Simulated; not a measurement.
# The substitutional impurity Pb_Al in AlN (F-43m) at charge −1, part 2 of 2

One charge state (−1) of a substitutional impurity in AlN (F-43m), run in a cell of 54 host atoms with 1 Al taken out and 1 Pb put in.

Plane-wave PAW DFT, r2SCAN; relaxation and single points of a defect supercell at fixed charge in a uniform background.

So far: The structure; Relaxation, r2SCAN.

## Step 3: Levels and charges at this geometry

Level of this step: plane-wave PAW DFT, r2SCAN; single point of a charged defect supercell on the structure relaxed with r2SCAN; PAW set soft_1.

Defect states can disperse in a cell of this size, so the energy is taken again at a 2×2×2 shifted mesh, on the relaxed structure. This run also reports how far each state near the gap is spread.

The sampling is now a 2×2×2 shifted mesh.

qm1.point/input.yaml reads:

```yaml
crystal:
  checkpoint: "../qm1.relax.run"
  host: checkpoint
total_charge: -1
basis:
  ecutwfc: 500
  xc_grid: 2
hamiltonian:
  xc: r2scan
  pseudopotentials: { kind: paw, paw: { folder: soft_1 } }
kpoints:
  mp_grid: { grid: [2, 2, 2], shift: [0.5, 0.5, 0.5] }
scf:
  occupations: { method: fermi_dirac, width: 0.01 }
  max_iter: 100
output:
  forces: true
  eigenvalues: true
  charged_corrections:
    epsilon: 4.64
    static_epsilon: 8.51
    defect_position: [0.333333, 0.666667, 0.666667]
  eigenstates: { localisation: true }
  populations: true
  band_densities: [{ bands: [v1, v1] }, { bands: [c1, c1] }]
  write_density: true
  write_potential: true
  volumetric_format: npy
checkpoint:
  read: "../qm1.relax.run"
  write: "../qm1.point.run"
  compress: false
  write_wavefunctions: false
  write_every: 100000
```

Launch:

```bash
dft run input.yaml --threads 4 --pin off --max-ram 7536MiB --backend cpu --events-out ev --progress --plain --runs-dir out
```

Numbers of over 12 decimals in the logs are rounded to 6 here.

Output:

```text
[...]
crystal.checkpoint: the structure is that of <dir>, a `relax` run, at its step 9: its result, under r2scan at a charge of -1 e; 54 atoms read, 0 with a starting moment; crystal.structure_sha256 for this input is
[...]
Crystal: 54 atoms, lattice volume = 563.102 Å³
Basis set: ecut = 500 eV, 14331 PW (Γ), exchange–correlation on 144×144×144 points (8 copies of the dense FFT grid, shifted against one another)
Bands: 168, of which v1, the nominal top of the filled ones, is band 114 counted from 1 (113 counted from 0)
Symmetry: 1 space group operations
[...]
k-points: 4 of 8 (time reversal used)
[...]
Stability of the state it starts from, as read at its close in the unpolarized treatment: not read negative (Ritz values of 1 − χ₀K, real part plus size of imaginary part, from 0.97 to 1.3, by its mixing steps under no symmetry)
[...]
SCF iter   8: F=-36431.739411 eV  HF=-36431.739411 eV  |F-HF|=1.75e-9  |Δ(HF+E_count)|=   1.02e-8  Δρ=1.02e-6  dr2=4.36e-9  dr2_τ=4.36e-10  ethr=4.39e-11  ⟨swp⟩=20.5  Hψ=5978  notcnv=0
SCF 1 converged in 8 iterations: F = -36431.739411 eV  dr2 = 4.36e-9
[...]
SCF converged after 8 iterations
Free energy (F): -36431.739411 eV
[...]
Internal energy: -36431.739411 eV  (E = F + TS)
E sigma→0 (E₀):  -36431.739411 eV
Fermi energy:    11.169275 eV
[...]
--- Forces (eV/Å), atoms counted from 1 ---
  atom   1  Al     0.03156100     0.05009520     0.05089348
  atom   2  N     -0.04549270    -0.03616621    -0.03555069
  [... 15 atoms left out ...]
  atom  18  N     -0.01204776    -0.08139117    -0.08023774
  [... 2 atoms left out ...]
  atom  21  Al     0.10661265     0.03333333     0.00834589
  [... 1 atom left out ...]
  atom  23  Al     0.01806117    -0.00076015     0.01633505
  [... 6 atoms left out ...]
  atom  30  N     -0.08336992    -0.00639167    -0.08462024
  atom  31  Al     0.01816476     0.01756392    -0.00095017
  [... 2 atoms left out ...]
  atom  34  N     -0.08290733    -0.08406141    -0.00847241
  atom  35  Pb     0.07342568     0.06259729     0.06724558
  atom  36  N     -0.00467133    -0.00442099    -0.00304287
  [... 14 atoms left out ...]
  atom  51  Al     0.03295976     0.10679653     0.00904832
  [... 1 atom left out ...]
  atom  53  Al    -0.00075861     0.01763401     0.01701899
  [... 1 atom left out ...]
  max |Σ_I F_I| component: 1.49e-2 eV/Å
--- Charged-cell corrections in eV (Makov–Payne, q = -1.000 e, ε = 4.640 of the electrons, 8.510 with the ions) ---
[...]
E_corr1          = +0.542727  (monopole, q²α_M/2εL)
  F Makov-Payne    = n/a  (the rows are of the electrons' constant alone; dft place-levels tells what screens the charge)
[...]
--- Band table (eV) ---
[...]
[... further k-points left out ...]
--- Löwdin populations: 54 sites ---
  site symbol       q [e]
     0     Al      1.8995
     1      N      6.0512
  [... 15 atoms left out ...]
    17      N      6.0789
  [... 2 atoms left out ...]
    20     Al      1.9038
  [... 1 atom left out ...]
    22     Al      1.9020
  [... 6 atoms left out ...]
    29      N      6.0787
    30     Al      1.9020
  [... 2 atoms left out ...]
    33      N      6.0786
    34     Pb     13.1486
    35      N      6.0532
  [... 14 atoms left out ...]
    50     Al      1.9038
  [... 1 atom left out ...]
    52     Al      1.9020
  [... 1 atom left out ...]
  spilling = 0.008146 (of n_electrons = 228.000000)
--- Band densities, each state counted as filled ---
  window                                       electrons  max residual (eV)  cut levels
  bands: [v1, v1]                               2.000000             2.8e-9           0
  bands: [c1, c1]                               2.000000             4.4e-5           0
```

Elapsed: 50 s, on 4 threads of Arm Neoverse V1, shared host; peak memory 2.6 GiB.

Under r2SCAN at a 2×2×2 shifted mesh the largest force component on this structure is 0.11 eV/Å, so it isn't at rest in these settings.

From eigenstates.tsv, first k-point; energies on the run's zero. The participation number counts the atoms that a state is spread over, of 54; bands count from 0.

```csv
spin,band,energy (eV),occupation,participation,largest share on,share
both,108,6.917,2.00,28.4,N24,0.07
both,109,6.917,2.00,28.4,N54,0.07
both,110,7.090,2.00,7.7,N36,0.30
both,111,7.630,2.00,8.0,N30,0.23
both,112,7.631,2.00,8.0,N18,0.27
both,113,10.568,2.00,7.4,Pb35,0.21
both,114,12.044,0.00,41.9,Pb35,0.08
both,115,12.236,0.00,48.2,Pb35,0.05
both,116,12.236,0.00,48.2,Pb35,0.05
both,117,12.439,0.00,50.2,Pb35,0.04
both,118,12.888,0.00,37.4,Pb35,0.08
```

Under r2SCAN at the first k-point of a 2×2×2 shifted mesh, the highest filled state is spread over 7 of 54 atoms, and the lowest empty one, 1.48 eV above it, is spread over 42 of 54 atoms.

Valence electrons by atom (Löwdin), nearest atoms first, with the excess over far atoms of the same element, which can also hold differences between inequivalent host sites (the log counts sites from 0):

```csv
atom,distance from the centre (Å),electrons,excess
Pb35,0.06,13.149,-
N36,2.20,6.053,-0.006
N34,2.28,6.079,0.019
N30,2.29,6.079,0.019
N18,2.29,6.079,0.019
Al53,3.11,1.902,0.006
Al23,3.11,1.902,0.006
Al31,3.11,1.902,0.006
```

Smooth density of the highest filled band in the ac plane at fractional y = 0.667, through the centre, with atoms of Al and Pb within 0.45 Å of it.

Ten even steps from '0' (-0.18 Å⁻³) to '9' (0.09 Å⁻³), each cell a mean:
```
66666666666666666666666666
66666666666666666666666666
66766776666667666666666676
67776777667766766666666677
67876788767876666666666666
67887799977787666666666666
66776787577777666666666666
66666785028876666666666666
66666798317987666666666666
66666789978987766666666666
66666778888877766666666666
66666677776666666666666666
66666666667777666666666666
66666666667887766666666666
66666666666777666666666666
66666666666666666666666666
66666666666667666666666666
66666666666667766666666666
66666666666666666666666666
66666666666666666666666666
66666666666666666666666666
66666666666666666666666666
66666666666666666666666666
66666666666666666666666666
```
Columns run along a (9.3 Å), rows up along c (9.3 Å). Atoms in or near the plane, at fractional coordinates: Al at (0.99, 0.00), Al at (0.00, 0.33), Al at (0.99, 0.67), Al at (0.33, 0.00), Al at (0.33, 0.33), Pb at (0.33, 0.66), Al at (0.66, 0.00), Al at (0.67, 0.33), Al at (0.67, 0.67).

Smooth density of the lowest empty band in the ac plane at fractional y = 0.667, through the centre, with atoms of Al and Pb within 0.45 Å of it.

Ten steps, logarithmic in the rise over the least value, from '0' (0.01 × 1e-2 Å⁻³) to '9' (2.14 × 1e-2 Å⁻³), each cell a mean:
```
14777777413566665214555553
34788888753567776534566665
44678888764467776544566666
43467888766546776544456666
44545788867874666544455665
34653577875886455434444555
24666577887566532234554432
15787779988766663025666541
15888878988888776325777764
44789987887788887635777776
53578998766678888754677776
54457899875467888754467776
54445789876546788754445666
43454578876655677643443455
22344345555443455432444333
02455553112444432014566541
12566666313556654115677764
42567777633566665425777776
53467777754566666534677777
64346777764456666532467777
54445677764455566543356777
53344466665444455544434566
22344433343444332234432333
03566664002455541014554420
```
Columns run along a (9.3 Å), rows up along c (9.3 Å). Atoms in or near the plane, at fractional coordinates: Al at (0.99, 0.00), Al at (0.00, 0.33), Al at (0.99, 0.67), Al at (0.33, 0.00), Al at (0.33, 0.33), Pb at (0.33, 0.66), Al at (0.66, 0.00), Al at (0.67, 0.33), Al at (0.67, 0.67).

Electrostatic potential energy in the ac plane at fractional y = 0.667, through the centre, with atoms of Al and Pb within 0.45 Å of it. With pseudopotentials it is smooth inside the atoms' cores, unlike the true potential.

Ten even steps from '0' (-23 eV) to '9' (17 eV), each cell a mean:
```
86468864796478755884578746
44467876444478875444578875
65677887765678887655678887
77788777887778888876788888
76787755677667766775477767
56787510147777644465457544
55787400002777646655666457
95577500000378647984677559
96467730000167755885577646
44467863000157875444478764
65678887522367887655678877
77678887776778888876788778
76457776778888777775477766
56546754467777644565457544
54667645655667645646667446
96578746985677647974677559
97467764796478755895578746
44467875454468875454478764
65577887655678887655678877
77678877876778888876778778
76457766776467766775477666
56546644456446644565456544
54667645755667546646666457
95578746995577648974687559
```
Columns run along a (9.3 Å; values clipped at the 3rd and 97th percentile), rows up along c (9.3 Å). Atoms in or near the plane, at fractional coordinates: Al at (0.99, 0.00), Al at (0.00, 0.33), Al at (0.99, 0.67), Al at (0.33, 0.00), Al at (0.33, 0.33), Pb at (0.33, 0.66), Al at (0.66, 0.00), Al at (0.67, 0.33), Al at (0.67, 0.67).

From the caveats of place-levels on the r2SCAN run of this state at a 2×2×2 shifted mesh, each cut to its opening words:

- charge −1: its alignment with the host at atomic sites is doubtful: the mean over the far sites moves by +0.4004 eV from their farther parts to their nearer, more than [...]

## Step 4: Outcome

```
charge                                                                 : −1
total moment                                                           : none, the run has no spin polarisation
energy gained in the first finished relaxation of this state as set up : 6.69 eV, from the randomly displaced start
largest displacement from the ideal sites                              : 0.39 Å
neighbours of Pb35                                                     : N 2.26, N 2.27, N 2.27, N 2.27, Al 3.09, Al 3.09, Al 3.09, Al 3.14, Al 3.14, Al 3.14, Al 3.14, Al 3.14, Al 3.14 Å
move of Pb35 off its site                                              : 0.05 Å
highest filled state at the first k-point                              : spread over 7 of 54 atoms
lowest empty state at the first k-point                                : 1.48 eV above it, spread over 42 of 54 atoms
```

At charge −1 the cell relaxes by 6.69 eV from its start (a figure that depends in part on that start) in its first finished relaxation; after the last one (r2SCAN) atoms stand up to 0.39 Å from the ideal sites; at the first k-point the highest filled state is spread over 7 of 54 atoms and the lowest empty one lies 1.48 eV above it. place-levels (r2SCAN) holds charge −1 at 0 μB, and puts (0/−1) at 4.09 eV above the valence top, with a gap of 3.92 eV. The energy fell by 6.695 eV from the randomly displaced start; against the sites as typed, N18 ends farthest off, by 0.39 Å, once the mean shift is taken out. Against a neutral run at the same places, place-levels reads the difference in charge as narrow (1.04 Å where it is widest against the cell, wide from 1.31 Å); the carrier so read can be that of either run. Limits: r2SCAN makes the gap too small and tends to spread out bound carriers; spin–orbit coupling, which can matter with heavy atoms, is left out; force components of up to 0.11 eV/Å remain in a run at the final settings.

[Logs are printed without paths, hosts, clocks, repeated set-up lines and the standing remarks that a program may print on its own settings, such as how far it seeks lower states.]

[Hosts, paths, dates, database ids (printed as entryN), source tags and the programs' standing remarks are cut or masked in the printed files.]

[A defect's name tells the site on which it was built; relaxed atoms can leave that site.]

[For some hosts the program warned that the k-mesh of the response run may be too coarse for force constants and the static dielectric constant; such warnings are not shown here.]
